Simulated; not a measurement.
# SiO2 (P2_1): the gap up the ladder of methods

Wanted: a ladder of band gaps for SiO2 (P2_1), from density functionals to G0W0.

Calculated with an electronic-structure code; density functionals, hybrids and G0W0, plane waves, PAW.

**1. The starting structure**

The structure is monoclinic, space group P2_1 (No. 4). Conventional cell: a = 4.931 Å, b = 8.180 Å, c = 5.005 Å, α = 90.00°, β = 118.37°, γ = 90.00°. Si has 4 O at 1.60 to 1.61 Å nearest. Nearest to Si lie 4 O at 1.60 to 1.62 Å. Nearest to O lie 2 Si at 1.61 to 1.62 Å. O has 2 Si at 1.60 Å nearest. Nearest to O lie 2 Si at 1.61 Å. Nearest to O lie 2 Si at 1.61 Å. Farther neighbours and most contacts between anions are not listed.

The cell and positions are those that the Materials Project relaxed with its own functionals (PBE, PBE+U or r2SCAN), kept fixed. At the settings of the band run the largest force is still 0.10 eV/Å.

The logs state that the PAW files were generated under PBE.

**2. LDA on the 6×4×6 mesh**

Levels along a band path and on the mesh show where this functional puts the band edges.

This step: DFT, LDA, plane waves, PAW; PAW set soft_1.

input.yaml reads:

```yaml
crystal:
  lattice:
    - [4.9307837218, 0.0, 0.0]
    - [0.0, 8.17971366, 0.0]
    - [-2.3780493166, 0.0, 4.4040313598]
  atoms:
    - { symbol: Si, position: [0.58146214, 0.9377826, 0.34949101] }
    - { symbol: Si, position: [0.74575334, 0.56365971, 0.3062191] }
    - { symbol: Si, position: [0.41853786, 0.4377826, 0.65050899] }
    - { symbol: Si, position: [0.25424666, 0.06365971, 0.6937809] }
    - { symbol: O, position: [0.45117988, 0.94626616, 0.59021594] }
    - { symbol: O, position: [0.65077594, 0.75068899, 0.3094447] }
    - { symbol: O, position: [0.10910545, 0.54541515, 0.53409971] }
    - { symbol: O, position: [0.67750332, 0.51128639, 0.96943849] }
    - { symbol: O, position: [0.54882012, 0.44626616, 0.40978406] }
    - { symbol: O, position: [0.34922406, 0.25068899, 0.6905553] }
    - { symbol: O, position: [0.89089455, 0.04541515, 0.46590029] }
    - { symbol: O, position: [0.32249668, 0.01128639, 0.03056151] }
kpoints:
  mp_grid: { grid: [6, 4, 6] }
  band_path:
    path:
      - [0.0, 0.0, 0.0]
      - [0.0, 0.5, 0.0]
      - [0.0, 0.5, 0.5]
      - [0.0, 0.0, 0.5]
      - [0.0, 0.0, 0.0]
      - [-0.5, 0.0, 0.5]
      - [-0.5, 0.5, 0.5]
      - [0.0, 0.5, 0.0]
      - [-0.5, 0.5, 0.0]
      - [-0.5, 0.0, 0.0]
      - [0.0, 0.0, 0.0]
    npoints: 10
hamiltonian:
  xc: lda
  pseudopotentials: { kind: paw, paw: { folder: soft_1 }, xc_functional: pbe }
scf:
  occupations: { method: fermi_dirac, width: 0.02 }
  n_extra_bands: 8
output:
  eigenvalues: true
  forces: true
  stress: true
  write_density: true
  write_potential: true
  elf: true
  volumetric_format: npy
```

Run with:

```
dft run input.yaml --threads 3 --pin off --max-ram 92160MiB --backend cuda --events-out ev --progress --plain --runs-dir out --devices 1 --max-vram 13GiB
```

Numbers of over 12 decimals in the logs are rounded to 6 here.

Log:

```text
scf.n_extra_bands = 8 over 32 filled bands (N_el = 64.0): the run solves 40 bands
GPUs: using 1 of 1 available (devices: 1).
Engine: dft, x86_64-unknown-linux-gnu
Pseudopotentials: kind: paw
Pseudopotential: Si, paw, valence charge 4, recommended cutoff 420 eV (normal), soft_1/Si.paw
Pseudopotential: O, paw, valence charge 6, recommended cutoff 420 eV (normal), soft_1/O.paw
Functional definition: SPW92
  exchange = slater_x
  correlation = pw_c
device memory: the entry about to start is reckoned to put 3.8 GiB on a device that reports 56.0 GiB free (of which the cap on the GPU budget leaves the run 13.0 GiB)
GPU FFT provider: cuFFT
GPU libraries: cuBLAS 13.8.2, cuFFT 12.4.0, cuSOLVER 12.3.4
Crystal: 12 atoms, lattice volume = 177.625 Å³
Basis set: ecut = 420 eV, 3479 PW (Γ)
Bands: 40, of which v1, the nominal top of the filled ones, is band 32 counted from 1 (31 counted from 0)
Symmetry: 2 space group operations
Space group: P21 (ITA 4), of the structure as read, at distance tolerance 5.6e-5 Å
k-points: 60 of 144 (time reversal used)
Non-local potential: Si, projectors of the file, l = 0: 2, l = 1: 2, l = 2: 1
Non-local potential: O, projectors of the file, l = 0: 2, l = 1: 2, l = 2: 1
PAW form: soft (Blöchl's): semilocal exchange-correlation on the pseudo side does not see the compensation charge
PAW frozen core: Si, regenerated for the run's functional, and the local potential with it (the file was generated under x = pbe(κ = 0.804, μ = 0.219515), c = pbe(β = 0.066725))
PAW frozen core: O, regenerated for the run's functional, and the local potential with it (the file was generated under x = pbe(κ = 0.804, μ = 0.219515), c = pbe(β = 0.066725))
PAW one-centre angular grid: Si, 110 points (default); XC on 64 Gauss nodes
PAW one-centre angular grid: O, 110 points (default); XC on 64 Gauss nodes
Initial density: superposition of atomic densities (chi_scale 0.1, normalization cell, long waves kept (reshape's long-wave potential 0.01 eV rms))
Initial wavefunctions: pseudopotential atomic-orbital guess
GPU buffer pool allocated for 77760 grid points (all kernels)
GPU transforms: local potential and band sums: pruned to the plane-wave sphere, on 36×60×36
Functional: x = slater, c = lda
SCF iter   1: F=—  HF=-6897.404847 eV  |F-HF|=—  |Δ(HF+E_count)|=         —  Δρ=1.18e-1  dr2=2.22e1  ethr=3.10e-3  ⟨swp⟩=8.3  Hψ=12165  notcnv=0
preconditioner: auto → Resta (q_TF=auto, 2.301 Å⁻¹)  ε∞=2.7  [insulator: Δε(μ)=7.239 eV  Ē_g=17.250 eV  σ=0.020 eV  W_gap=1.00  n_scr=34 (ndim 8)  ℏωp=22.3 eV  f_vac=0.128  D(μ)=0.00/eV (n_scr^D=0)  ε∞_Penn≈2.7]
SCF iter   2: F=—  HF=-6891.109930 eV  |F-HF|=—  |Δ(HF+E_count)|=    6.29e0  Δρ=4.06e-2  dr2=1.21e0  ethr=3.10e-3  ⟨swp⟩=4.0  Hψ=7145  notcnv=0  defer=164
SCF iter   3: F=—  HF=-6890.843841 eV  |F-HF|=—  |Δ(HF+E_count)|=   2.66e-1  Δρ=1.88e-2  dr2=3.77e-1  ethr=1.89e-3  ⟨swp⟩=2.0  Hψ=2552  notcnv=0  defer=164
SCF iter   4: F=—  HF=-6890.755765 eV  |F-HF|=—  |Δ(HF+E_count)|=   8.81e-2  Δρ=1.59e-3  dr2=4.83e-3  ethr=5.88e-4  ⟨swp⟩=3.8  Hψ=4612  notcnv=0  defer=164
SCF iter   5: F=—  HF=-6890.758844 eV  |F-HF|=—  |Δ(HF+E_count)|=   3.08e-3  Δρ=1.32e-3  dr2=2.22e-3  ethr=7.54e-6  ⟨swp⟩=3.1  Hψ=4754  notcnv=0  defer=164
SCF iter   6: F=—  HF=-6890.758522 eV  |F-HF|=—  |Δ(HF+E_count)|=   3.23e-4  Δρ=2.90e-4  dr2=1.19e-4  ethr=3.47e-6  ⟨swp⟩=2.1  Hψ=4109  notcnv=0  defer=162
SCF iter   7: F=—  HF=-6890.758552 eV  |F-HF|=—  |Δ(HF+E_count)|=   3.07e-5  Δρ=7.53e-5  dr2=1.11e-5  ethr=1.85e-7  ⟨swp⟩=2.0  Hψ=3588  notcnv=0  defer=162
SCF iter   8: F=—  HF=-6890.758747 eV  |F-HF|=—  |Δ(HF+E_count)|=   1.95e-4  Δρ=1.16e-5  dr2=3.25e-7  ethr=1.74e-8  ⟨swp⟩=2.3  Hψ=3594  notcnv=0  defer=162
SCF iter   9: F=-6890.758748 eV  HF=-6890.758748 eV  |F-HF|=2.37e-8  |Δ(HF+E_count)|=   6.86e-7  Δρ=6.23e-6  dr2=5.17e-8  ethr=1.56e-10  ⟨swp⟩=20.8  Hψ=24045  notcnv=0
SCF 1 converged in 9 iterations: F = -6890.758748 eV  dr2 = 5.17e-8
[...]
device memory: the entry about to start is reckoned to put 3.0 GiB on a device that reports 55.7 GiB free (of which the cap on the GPU budget leaves the run 13.0 GiB)
NSCF: frozen V_eff on 101 k-points
SCF converged after 9 iterations
Free energy (F): -6890.758748 eV
Harris-Foulkes:  -6890.758748 eV  (|F-HF|=2.37e-8)
Internal energy: -6890.758748 eV  (E = F + TS)
E sigma→0 (E₀):  -6890.758748 eV
Fermi energy:    3.497192 eV
--- Per-component energies (eV) ---
  E_band       = -390.819050
  E_kinetic    = 1546.530290
  E_local      = -4634.184552  (includes V_loc(G=0)·N_el)
  E_nonlocal   = 528.969262
  E_hartree    = 1732.534651
  E_xc         = -789.547249
  E_vxc        = -919.774581  (∫ρ·V_xc dr)
  E_paw        = -3165.171227  (= ΣΔE_a)
  E_vpaw       = -377.435444  (= ΣTr[D̂ρ^β])
  E_aug_tail   = 0.006864  (compensation charges beyond the density's cutoff)
  E_ewald      = -2111.009480
  E_core_change = 1.112695  (= ΣΔE_core)
  E_smearing   = -0.000000  (= −TS)
  E_closure    = 0.000000  (closes the sum)
  Σ components = -6890.758748   (vs F -6890.758748, Δ=0.00e0)
--- Forces (eV/Å), atoms counted from 1 ---
  atom   1  Si    -0.00700753     0.02827242     0.00350802
  atom   2  Si    -0.01418815    -0.02983552     0.01258662
  atom   3  Si     0.00700753     0.02827242    -0.00350802
  atom   4  Si     0.01418815    -0.02983552    -0.01258662
  atom   5  O      0.00575839     0.07205886    -0.06271719
  atom   6  O     -0.00345302    -0.00510490     0.00358696
  atom   7  O      0.00321026    -0.04748220    -0.04136480
  atom   8  O     -0.09992151    -0.01794910     0.01038368
  atom   9  O     -0.00575839     0.07205886     0.06271719
  atom  10  O      0.00345302    -0.00510490    -0.00358696
  atom  11  O     -0.00321026    -0.04748220     0.04136480
  atom  12  O      0.09992151    -0.01794910    -0.01038368
  max |Σ_I F_I| component: 8.09e-5 eV/Å
--- Stress (GPa, compression-positive) ---
       -1.413678       0.000000      -0.008063
        0.000000      -1.352084       0.000000
       -0.008062       0.000000      -1.394043
  P = ⅓ Tr σ = -1.3866 GPa (-13.866 kbar)
--- Band table (eV; the first three rows and the last of 60) ---
  k-point 0: bands = [... 28 lower, 0.1400, 0.3668, 0.5836, 0.7231, 6.2336, 8.5970, 9.1436, 9.5894, ... 4 higher]
  k-point 1: bands = [... 28 lower, 0.0781, 0.3113, 0.4930, 0.7230, 6.6026, 8.8502, 9.2106, 9.6511, ... 4 higher]
  k-point 2: bands = [... 28 lower, -0.1144, 0.1881, 0.2827, 0.7212, 7.5174, 9.3470, 9.4270, 9.6618, ... 4 higher]
  k-point 59: bands = [... 28 lower, 0.0847, 0.0847, 0.3837, 0.3837, 8.9359, 8.9359, 9.4016, 9.4016, ... 4 higher]
```

The job ended after 17 s (1 × NVIDIA H100 80GB HBM3 (shared by 6 runs) with 3 threads of AMD EPYC 7R13 (Zen 3), shared host; peak memory 1.1 GiB; 32 s of CPU time).

Numbers from this step:

* pressure: -1.387 GPa
* filled bands: 32
* gap: 5.510 eV
* valence top at: k = (0.000, 0.000, 0.100)
* conduction bottom at: Γ
* least direct gap: 5.511 eV

Over mesh and path the gap is 5.510 eV, from k = (0.000, 0.000, 0.100) to k = Γ, and equal within 1 meV to the least direct gap at k = Γ.

**3. r2SCAN on the 6×4×6 mesh**

r2SCAN is a meta-GGA: it depends on the kinetic-energy density as well as on the density and its gradient.

This step: DFT, r2SCAN, plane waves, PAW; PAW set soft_1.

Changes to input.yaml since step 2:

```diff
@@ -26,15 +26,13 @@
       - [0.0, 0.0, 0.5]
-      - [0.0, 0.0, 0.0]
       - [-0.5, 0.0, 0.5]
       - [-0.5, 0.5, 0.5]
-      - [0.0, 0.5, 0.0]
       - [-0.5, 0.5, 0.0]
       - [-0.5, 0.0, 0.0]
-      - [0.0, 0.0, 0.0]
-    npoints: 10
+      - [0.0, 0.0, 0.1]
+    npoints: 1
 hamiltonian:
-  xc: lda
-  pseudopotentials: { kind: paw, paw: { folder: soft_1 }, xc_functional: pbe }
+  xc: r2scan
+  pseudopotentials: { kind: paw, paw: { folder: soft_1 } }
 scf:
-  occupations: { method: fermi_dirac, width: 0.02 }
+  occupations: { method: fixed }
   n_extra_bands: 8
@@ -44,5 +42 @@
   stress: true
-  write_density: true
-  write_potential: true
-  elf: true
-  volumetric_format: npy
```

Log:

```text
[...]
GPUs: using 1 of 1 available (devices: 1).
[...]
GPU FFT provider: cuFFT
GPU libraries: cuBLAS 13.8.2, cuFFT 12.4.0, cuSOLVER 12.3.4
Crystal: 12 atoms, lattice volume = 177.625 Å³
Basis set: ecut = 500 eV, 4507 PW (Γ), exchange–correlation on 144×240×160 points (64 copies of the dense FFT grid, shifted against one another)
Bands: 40, of which v1, the nominal top of the filled ones, is band 32 counted from 1 (31 counted from 0)
Symmetry: 2 space group operations
[...]
k-points: 60 of 144 (time reversal used)
[...]
GPU buffer pool allocated for 86400 grid points (all kernels)
[...]
SCF iter   1: F=—  HF=-7125.465159 eV  |F-HF|=—  |Δ(HF+E_count)|=         —  Δρ=1.22e-1  dr2=2.45e1  dr2_τ=2.80e0  ethr=3.10e-3  ⟨swp⟩=5.2  Hψ=9896  notcnv=0  defer=328
[...]
atom   7  O      0.00463662     0.00720552     0.01290091
  atom   8  O     -0.00457448    -0.00480507     0.00582078
  atom   9  O     -0.00508592     0.00608559     0.00174124
  atom  10  O      0.00992256    -0.00472917     0.01864482
  atom  11  O     -0.00463662     0.00720552    -0.01290091
  atom  12  O      0.00457448    -0.00480507    -0.00582078
  max |Σ_I F_I| component: 5.25e-7 eV/Å
--- Stress (GPa, compression-positive) ---
        0.083137       0.000000      -0.025895
        0.000000       0.151635       0.000000
       -0.025897       0.000000       0.148831
  P = ⅓ Tr σ = 0.1279 GPa (1.279 kbar)
--- Band table (eV; the first three rows and the last of 60) ---
  k-point 0: bands = [... 28 lower, 0.0114, 0.2488, 0.4605, 0.6005, 6.9467, 9.4787, 9.8938, 10.5987, ... 4 higher]
  k-point 1: bands = [... 28 lower, -0.0497, 0.1934, 0.3705, 0.5999, 7.3203, 9.7414, 9.9693, 10.6501, ... 4 higher]
  k-point 2: bands = [... 28 lower, -0.2418, 0.0712, 0.1612, 0.5976, 8.2615, 10.1402, 10.3360, 10.5765, ... 4 higher]
  k-point 59: bands = [... 28 lower, -0.0365, -0.0365, 0.2598, 0.2598, 9.7480, 9.7480, 10.2495, 10.2495, ... 4 higher]
[key lines of the parts left out:]
SCF converged after 9 iterations
Free energy (F): -7120.291001 eV
Fermi energy:    0.600510 eV
```

Run time: 16 s. Hardware: 1 × NVIDIA H100 80GB HBM3 (shared by 6 runs) with 3 threads; peak memory 1.2 GiB; 34 s of CPU time.

Numbers from this step:

```
pressure             : 0.1279 GPa
gap                  : 6.346 eV
valence top at       : Γ
conduction bottom at : Γ
least direct gap     : 6.346 eV
```

Over mesh and listed points the gap is 6.346 eV, direct, at k = Γ. r2SCAN against LDA: 6.346 − 5.510 = +0.836 eV. The runs also differ in plane-wave cutoff (420 eV and 500 eV), and the valence top lies at another k point, so how much of this comes from the functional alone is not known.

**4. HSE06 on the 4×2×4 mesh**

HSE06 mixes in a quarter of exact exchange at short range.

This step: DFT, HSE06, plane waves, PAW; PAW set soft_1.

Changes to input.yaml since step 3:

```diff
@@ -19,3 +19,3 @@
 kpoints:
-  mp_grid: { grid: [6, 4, 6] }
+  mp_grid: { grid: [4, 2, 4] }
   band_path:
@@ -33,3 +33,3 @@
 hamiltonian:
-  xc: r2scan
+  xc: hse06
   pseudopotentials: { kind: paw, paw: { folder: soft_1 } }
@@ -40,3 +40 @@
   eigenvalues: true
-  forces: true
-  stress: true
```

Log:

```text
[...]
GPUs: using 1 of 1 available (devices: 1).
[...]
davidson cushion auto → on  (no smearing: the cushion is to keep the highest requested band from converging to the state above it; pin scf.eigensolver.cushion to override)
[...]
GPU FFT provider: cuFFT
GPU libraries: cuBLAS 13.8.2, cuFFT 12.4.0, cuSOLVER 12.3.4
Crystal: 12 atoms, lattice volume = 177.625 Å³
Basis set: ecut = 420 eV, 3479 PW (Γ)
[...]
Fermi energy:    -0.273584 eV
[...]
--- Band table (eV; the first three rows and the last of 20) ---
  k-point 0: bands = [... 28 lower, -0.8916, -0.6397, -0.4196, -0.2736, 7.2311, 9.7663, 10.1951, 10.8179, ... 4 higher]
  k-point 1: bands = [... 28 lower, -1.0417, -0.7542, -0.6109, -0.2759, 8.0310, 10.2871, 10.3644, 10.9022, ... 4 higher]
  k-point 2: bands = [... 28 lower, -1.1375, -1.0416, -0.8344, -0.2775, 9.7006, 9.8644, 10.6080, 10.9406, ... 4 higher]
  k-point 19: bands = [... 28 lower, -0.9286, -0.9286, -0.6276, -0.6276, 10.0468, 10.0468, 10.5425, 10.5425, ... 4 higher]
[key lines of the parts left out:]
Free energy (F): -7097.759021 eV
```

It took 34 s on 1 × NVIDIA H100 80GB HBM3 (shared by 6 runs) with 3 threads; peak memory 1.4 GiB.

This step gave:

```yaml
gap: 7.505 eV
valence_top_at: Γ
conduction_bottom_at: Γ
least_direct_gap: 7.505 eV
exact_exchange_fraction: 0.25
```

Over mesh and listed points the gap is 7.505 eV, direct, at k = Γ. HSE06 against LDA: 7.505 − 5.510 = +1.995 eV. The runs also differ in mesh (6×4×6 and 4×2×4), and the valence top lies at another k point, so how much of this comes from the functional alone is not known.

**5. PBE0 on the 4×2×4 mesh**

PBE0 mixes in a quarter of exact exchange at all distances.

This step: DFT, PBE0, plane waves, PAW; PAW set soft_1.

Changes to input.yaml since step 4:

```diff
@@ -33,3 +33,3 @@
 hamiltonian:
-  xc: hse06
+  xc: pbe0
   pseudopotentials: { kind: paw, paw: { folder: soft_1 } }
@@ -40 +40,5 @@
   eigenvalues: true
+  write_density: true
+  write_potential: true
+  elf: true
+  volumetric_format: npy
```

Log:

```text
[...]
GPUs: using 1 of 1 available (devices: 1).
[...]
GPU FFT provider: cuFFT
GPU libraries: cuBLAS 13.8.2, cuFFT 12.4.0, cuSOLVER 12.3.4
Crystal: 12 atoms, lattice volume = 177.625 Å³
Basis set: ecut = 420 eV, 3479 PW (Γ)
Bands: 40, of which v1, the nominal top of the filled ones, is band 32 counted from 1 (31 counted from 0)
Symmetry: 2 space group operations
[...]
k-points: 20 of 32
[...]
Fermi energy:    -0.678777 eV
[...]
--- Band table (eV; the first three rows and the last of 20) ---
  k-point 0: bands = [... 28 lower, -1.2997, -1.0474, -0.8253, -0.6788, 7.5939, 10.1427, 10.5661, 11.1968, ... 4 higher]
  k-point 1: bands = [... 28 lower, -1.4499, -1.1619, -1.0173, -0.6810, 8.3985, 10.6637, 10.7369, 11.2818, ... 4 higher]
  k-point 2: bands = [... 28 lower, -1.5461, -1.4502, -1.2417, -0.6827, 10.0781, 10.2352, 10.9752, 11.3220, ... 4 higher]
  k-point 19: bands = [... 28 lower, -1.3360, -1.3360, -1.0343, -1.0343, 10.4192, 10.4192, 10.9201, 10.9201, ... 4 higher]
[key lines of the parts left out:]
Free energy (F): -7099.163148 eV
```

Run time: 32 s. Hardware: 1 × NVIDIA H100 80GB HBM3 (shared by 6 runs) with 3 threads; peak memory 1.4 GiB.

This step gave:

| Item | Value |
| --- | --- |
| gap | 8.273 eV |
| valence top at | Γ |
| conduction bottom at | Γ |
| least direct gap | 8.273 eV |
| exact-exchange fraction | 0.25 |

Over mesh and listed points the gap is 8.273 eV, direct, at k = Γ. PBE0 against HSE06: 8.273 − 7.505 = +0.768 eV, with the same mesh, files and cutoff, and both edges at the same k points.

**6. G0W0@LDA, 4×2×4 mesh, 974 empty bands, screening to 180 eV, PAW set soft_1 files**

G0W0 replaces the xc potential by a self-energy built once from the orbitals of the start. Levels are corrected in the window of bands that the input names, at points of the mesh.

This step: G0W0 on LDA, plane waves, PAW; PAW set soft_1.

Changes to input.yaml since step 5:

```diff
@@ -20,25 +20,12 @@
   mp_grid: { grid: [4, 2, 4] }
-  band_path:
-    path:
-      - [0.0, 0.0, 0.0]
-      - [0.0, 0.5, 0.0]
-      - [0.0, 0.5, 0.5]
-      - [0.0, 0.0, 0.5]
-      - [-0.5, 0.0, 0.5]
-      - [-0.5, 0.5, 0.5]
-      - [-0.5, 0.5, 0.0]
-      - [-0.5, 0.0, 0.0]
-      - [0.0, 0.0, 0.1]
-    npoints: 1
 hamiltonian:
-  xc: pbe0
-  pseudopotentials: { kind: paw, paw: { folder: soft_1 } }
+  xc: lda
+  pseudopotentials: { kind: paw, paw: { folder: soft_1 }, xc_functional: pbe }
 scf:
   occupations: { method: fixed }
-  n_extra_bands: 8
-output:
-  eigenvalues: true
-  write_density: true
-  write_potential: true
-  elf: true
-  volumetric_format: npy
+gw:
+  n_empty_bands: 974
+  ecut_chi: 180.0
+  qp_bands: [v4, c4]
+  qp_kpoints: band_edges
+  screening: { model: contour_deformation }
```

Log:

```text
GPUs: using 1 of 1 available (devices: 1).
[...]
GPU FFT provider: cuFFT
GPU libraries: cuBLAS 13.8.2, cuFFT 12.4.0, cuSOLVER 12.3.4
Crystal: 12 atoms, lattice volume = 177.625 Å³
Basis set: ecut = 420 eV, 3479 PW (Γ)
Bands: 44, of which v1, the nominal top of the filled ones, is band 32 counted from 1 (31 counted from 0)
Symmetry: 2 space group operations
[...]
k-points: 20 of 32
[...]
0    36      9.5894    -6.0156    -3.9413   -11.8351  0.8603    11.4906    11.4676  root
[...]
19    33      8.9359    -7.1104    -3.5730   -12.3895  0.8603    10.6604    10.6420  root
    19    34      8.9359    -7.1104    -3.5730   -12.3895  0.8603    10.6604    10.6420  root
    19    35      9.4016    -6.8595    -3.4489   -11.9954  0.8601    11.1069    11.0886  root
    19    36      9.4016    -6.8595    -3.4489   -11.9954  0.8601    11.1069    11.0886  root
[key lines of the parts left out:]
SCF converged after 10 iterations
Free energy (F): -6890.758607 eV
Fermi energy:    0.723056 eV
```

Elapsed: 2.4 min, on 1 × NVIDIA H100 80GB HBM3 (shared by 6 runs) with 3 threads; peak memory 5.3 GiB.

Numbers from this step:

* bands summed: 1006
* RPA ε∞ on this mesh (eigenvalues): 2.175, 2.177, 2.182
* plane waves in the screening matrix: 985
* G0W0 gap over the corrected points: 8.733 eV
* k of the valence top: 0, 0, 0
* k of the conduction bottom: 0, 0, 0
* starting gap on the mesh: 5.511 eV
* Z at the valence top: 0.8021
* Z at the conduction bottom: 0.8736
* least direct G0W0 gap over the corrected points: 8.733 eV

Over all 20 irreducible mesh points the G0W0 gap is 8.733 eV, direct, at k = Γ. The LDA gap of this run on the mesh is 5.511 eV. The two states that bound the G0W0 gap lie that far apart at the start, so the correction of the gap is 8.733 − 5.511 = +3.222 eV.

(Part 1 of 2 ends here.)

[Paths, hosts, dates, memory and timing lines, banners, echoed tables and standing remarks are left out of the program output.]

[Logs are printed without paths, hosts, clocks, repeated set-up lines and the standing remarks that a program may print on its own settings, such as how far it seeks lower states.]

[Runs of the session that timed out or met a known fault of the program may be left out.]

[Cells called generated may have been cut or substituted from an entry of the Crystallography Open Database or the Materials Project.]

[Hosts, paths, dates, database ids (printed as entryN), source tags and the programs' standing remarks are cut or masked in the printed files.]

[Where an RPA ε∞ is given, it is that of the G0W0 mesh and is not shown converged in it. Names of k-points follow the symmetry that the program found, which can be lower than the space group named. Band edges on a path are those of the sampled points; other points can move an edge, and change direct to indirect where valleys lie close.]

[Hybrid gaps are those of their k-mesh and are not shown converged in it.]
